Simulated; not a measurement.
# Cost against accuracy in the optics of TiO2 (Rutile), part 2 of 2

Settings are changed, step by step, from a base run on TiO2 (Rutile).

DFT, PBE, plane-wave PAW, default files, scalar-relativistic, independent-particle optical response without local fields.

So far, electronic dielectric constant ε∞, mean over x, y and z (by symmetry where fewer were run): step 2 (spectrum) 7.99.

**6. Scissors of 1.6 eV**

Input file input.yaml:

```yaml
crystal:
  lattice:
    - [4.5922, 0.0, 0.0]
    - [0.0, 4.5922, 0.0]
    - [0.0, 0.0, 2.9574]
  atoms:
    - { symbol: Ti, position: [0.5, 0.5, 0.5] }
    - { symbol: Ti, position: [0.0, 0.0, 0.0] }
    - { symbol: O, position: [0.80496, 0.19504, 0.5] }
    - { symbol: O, position: [0.69504, 0.69504, 0.0] }
    - { symbol: O, position: [0.19504, 0.80496, 0.5] }
    - { symbol: O, position: [0.30496, 0.30496, 0.0] }
kpoints:
  mp_grid: { grid: [5, 5, 8] }
scf:
  occupations: { method: fixed }
hamiltonian:
  xc: pbe
  pseudopotentials: { kind: paw }
output:
  optics:
    e_range: [0, 14]
    de: 0.05
    sigma: 0.1
    scissors: 1.6
    nscf_kmesh: { grid: [6, 6, 8] }
    bands: { spectra_wanted_up_to: 14 }
```

The run is started by

```
$ dft run input.yaml --threads 4 --pin off --max-ram 8192MiB --backend cpu --events-out ev --progress --plain --runs-dir out
```

Numbers of over 12 decimals in the logs are rounded to 6 here.

What it wrote:

```text
[...]
Crystal: 6 atoms, lattice volume = 62.367 Å³
Basis set: ecut = 420 eV, 1217 PW (Γ)
Bands: 30, of which v1, the nominal top of the filled ones, is band 24 counted from 1 (23 counted from 0)
[...]
k-points: 30 of 200
[...]
SCF 1 converged in 9 iterations: F = -7277.279081 eV  dr2 = 7.97e-12
[...]
SCF converged after 9 iterations
Free energy (F): -7277.279081 eV
[...]
Fermi energy:    9.148328 eV
[...]
(head of the table of spectra)
# eps_inf(xx yy zz) = 5.989938 5.989938 6.996204
# eps_inf_bands = all
# eps_inf_summed_bands(xx yy zz) = 5.714428 5.714428 6.762120
# eps_inf_completed(xx yy zz) = 5.989938 5.989938 6.996204
# k_sum = mesh_cells
# eps2_relative_error = 0.0005
# eps_inf_relative_error = 0.0038
# f_sum_n_eff(xx yy zz) = 21.363825 21.363825 22.735318 of n_electrons = 48.000000
# f_sum_n_eff_momentum_only(xx yy zz) = 18.226408 18.226408 19.128793
# n_bands = 44
# n_bands_set_by = photon_energy
# valid_up_to_ev = 19.918231
# loss_band_truncation_warned_of = loss_summed_bands_zz
# evaluated_top_ev = 80.550000
# all_electron_strengths = true
# band_completion = completed
# lanczos_steps = 15
# wanted_up_to_ev = 14.000000
# change_inside_cells = 0.0042 (estimated)
```

It took 23 s on 4 threads of Intel Xeon Platinum 8488C (Sapphire Rapids), shared host; peak memory 1.2 GiB; 86 s of CPU time.

This step gave:

- electronic dielectric constant ε∞, mean over x, y and z (by symmetry where fewer were run): 6.325
- absorption onset, first axis (α over 10⁴ cm⁻¹, or the direct gap if that lies higher): 3.881 eV
- main peak of Im epsilon, first axis: 4.586 eV
- photocurrent from vertical transitions in a film 500 nm thick on a perfect mirror (two passes), AM1.5G, no front reflection, all carriers collected: 0.1190 mA/cm²
- least direct gap on the mesh: 3.498 eV
- bands summed: 44
- spectra valid up to: 19.92 eV
- electrons in the f-sum: 21.36

The Im ε, E ∥ x or y has structure finer than the step of the table below, so its rows give means over 0.5 eV, whole bins alone (the curve runs from 0 to 14 eV). Peaks (eV: height): base run 3.00: 12.8, 3.45: 11.7, 4.50: 10.8, 7.55: 8.10; scissors of 1.6 eV 4.60: 12.8, 5.05: 11.7, 6.10: 10.8, 9.15: 8.10.

The runs together, line E ∥ x or y. Table of Im ε, E ∥ x or y by photon energy; means over each step:

```
photon energy (eV)  base run  scissors of 1.6 eV
               1.5         0                   0
               2.0    0.0363                   0
               2.5     0.946                   0
               3.0      9.37                   0
               3.5      10.3              0.0157
               4.0      8.89               0.507
               4.5      9.13                8.01
               5.0      5.52                10.2
               5.5      3.62                9.19
               6.0      3.39                9.18
               6.5      4.37                6.20
               7.0      6.11                3.84
               7.5      7.20                3.29
               8.0      5.79                4.22
               8.5      3.69                5.80
               9.0      1.71                7.05
               9.5      1.65                6.06
              10.0      1.43                4.26
              10.5      1.19                1.92
              11.0     0.999                1.63
              11.5      1.01                1.48
              12.0      1.18                1.24
              12.5      1.26                1.02
              13.0      1.92               0.983
              13.5      1.63                1.17
```

ε∞ goes from 7.99 to 6.33, the least direct gap goes from 1.90 to 3.50 eV, the onset goes from 2.37 to 3.88 eV and the main peak goes from 2.99 to 4.59 eV, at about the same cost.

**7. Scissors of 2 eV**

A scissors shift moves all empty bands up rigidly, as a cheap stand-in for the quasiparticle correction.

input.yaml: that of step 6 with these lines changed.

```diff
@@ -24,3 +24,3 @@
     sigma: 0.1
-    scissors: 1.6
+    scissors: 2.0
     nscf_kmesh: { grid: [6, 6, 8] }
```

What it wrote:

```text
[...]
Crystal: 6 atoms, lattice volume = 62.367 Å³
Basis set: ecut = 420 eV, 1217 PW (Γ)
Bands: 30, of which v1, the nominal top of the filled ones, is band 24 counted from 1 (23 counted from 0)
[...]
k-points: 30 of 200
[...]
SCF 1 converged in 9 iterations: F = -7277.279081 eV  dr2 = 7.97e-12
[...]
SCF converged after 9 iterations
Free energy (F): -7277.279081 eV
[...]
Fermi energy:    9.148328 eV
[...]
(head of the table of spectra)
# eps_inf(xx yy zz) = 5.727583 5.727583 6.674033
# eps_inf_bands = all
# eps_inf_summed_bands(xx yy zz) = 5.423674 5.423674 6.412029
# eps_inf_completed(xx yy zz) = 5.727583 5.727583 6.674033
# k_sum = mesh_cells
# eps2_relative_error = 0.0005
# eps_inf_relative_error = 0.0038
# f_sum_n_eff(xx yy zz) = 20.584131 20.584131 21.988703 of n_electrons = 48.000000
# f_sum_n_eff_momentum_only(xx yy zz) = 17.543344 17.543344 18.509789
# n_bands = 43
# n_bands_set_by = photon_energy
# valid_up_to_ev = 20.083105
# evaluated_top_ev = 80.600000
# all_electron_strengths = true
# band_completion = completed
# lanczos_steps = 15
# wanted_up_to_ev = 14.000000
# change_inside_cells = 0.0035 (estimated)
```

Wall time 22 s (4 threads); peak memory 1.1 GiB.

Read-outs, printed or worked out from the files:

```
electronic dielectric constant ε∞, mean over x, y and z (by symmetry where fewer were run) : 6.043
absorption onset, first axis (α over 10⁴ cm⁻¹, or the direct gap if that lies higher)      : 4.264 eV
main peak of Im epsilon, first axis                                                        : 4.986 eV
least direct gap on the mesh                                                               : 3.898 eV
bands summed                                                                               : 43
spectra valid up to                                                                        : 20.08 eV
electrons in the f-sum                                                                     : 20.58
```

The Im ε, E ∥ x or y has structure finer than the step of the table below, so its rows give means over 0.5 eV, whole bins alone (the curve runs from 0 to 14 eV). Peaks (eV: height): base run 3.00: 12.8, 3.45: 11.7, 4.50: 10.8, 7.55: 8.10; scissors of 2 eV 5.00: 12.8, 5.45: 11.7, 6.50: 10.8, 9.55: 8.10.

The runs together, line E ∥ x or y. Table of Im ε, E ∥ x or y by photon energy; means over each step:

```
photon energy (eV)  base run  scissors of 2 eV
               1.5         0                 0
               2.0    0.0363                 0
               2.5     0.946                 0
               3.0      9.37                 0
               3.5      10.3                 0
               4.0      8.89            0.0363
               4.5      9.13             0.946
               5.0      5.52              9.37
               5.5      3.62              10.3
               6.0      3.39              8.89
               6.5      4.37              9.13
               7.0      6.11              5.52
               7.5      7.20              3.62
               8.0      5.79              3.39
               8.5      3.69              4.37
               9.0      1.71              6.11
               9.5      1.65              7.20
              10.0      1.43              5.79
              10.5      1.19              3.69
              11.0     0.999              1.71
              11.5      1.01              1.65
              12.0      1.18              1.43
              12.5      1.26              1.19
              13.0      1.92             0.999
              13.5      1.63              1.01
```

ε∞ goes from 7.99 to 6.04, the least direct gap goes from 1.90 to 3.90 eV, the onset goes from 2.37 to 4.26 eV and the main peak goes from 2.99 to 4.99 eV, at about the same cost.

**8. Runs side by side**

Times are for 4 threads of Intel Xeon Platinum 8488C (Sapphire Rapids), shared host. The runs compared:

```
no.                 run  least direct gap on the mesh (eV)  absorption onset, first axis (α over 10⁴ cm⁻¹, or the direct gap if that lies higher) (eV)  electronic dielectric constant ε∞, mean over x, y and z (by symmetry where fewer were run)  main peak of Im epsilon, first axis (eV)  time  memory (GiB)
  1            spectrum                              1.898                                                                                       2.366                                                                                       7.987                                     2.986  23 s           1.2
  2  scissors of 0.4 eV                              2.298                                                                                       2.742                                                                                       7.462                                     3.385  21 s           1.2
  3  scissors of 0.8 eV                              2.698                                                                                       3.119                                                                                       7.024                                     3.785  21 s           1.2
  4  scissors of 1.2 eV                              3.098                                                                                       3.501                                                                                       6.650                                     4.185  21 s           1.2
  5  scissors of 1.6 eV                              3.498                                                                                       3.881                                                                                       6.325                                     4.586  23 s           1.2
  6    scissors of 2 eV                              3.898                                                                                       4.264                                                                                       6.043                                     4.986  22 s           1.1
```

**9. Results**

```json
{
 "electronic dielectric constant ε∞, mean over x, y and z (by symmetry where fewer were run) (independent particles)": "7.99",
 "absorption onset, first axis (α over 10⁴ cm⁻¹, or the direct gap if that lies higher)": "2.37 eV",
 "main peak of Im epsilon, first axis": "2.99 eV",
 "photocurrent from vertical transitions in a film 500 nm thick on a perfect mirror (two passes), AM1.5G, no front reflection, all carriers collected": "9.41 mA/cm²"
}
```

In words: ε∞ moves most in “scissors of 2 eV” (-24 %), “scissors of 1.6 eV” (-21 %) and “scissors of 1.2 eV” (-17 %). The absorption coefficient passes 10⁴ cm⁻¹ only at 2.37 eV, 0.47 eV above the least direct gap: the lowest transitions are weak or forbidden for this polarisation, or few states take part. Across the runs of step 8 the least direct gap on the mesh runs from 1.90 eV (spectrum) to 3.90 eV (scissors of 2 eV). Excitons and phonon-assisted transitions are missing, and so are local fields; PBE gaps are as a rule too small, which pulls the onset down and ε∞ up. In the base run ε includes the program's bounded estimate of what the bands above those summed add.

[Logs are printed without paths, hosts, clocks, repeated set-up lines and the standing remarks that a program may print on its own settings, such as how far it seeks lower states.]

[Hosts, paths, dates, database ids (printed as entryN), source tags and the programs' standing remarks are cut or masked in the printed files.]
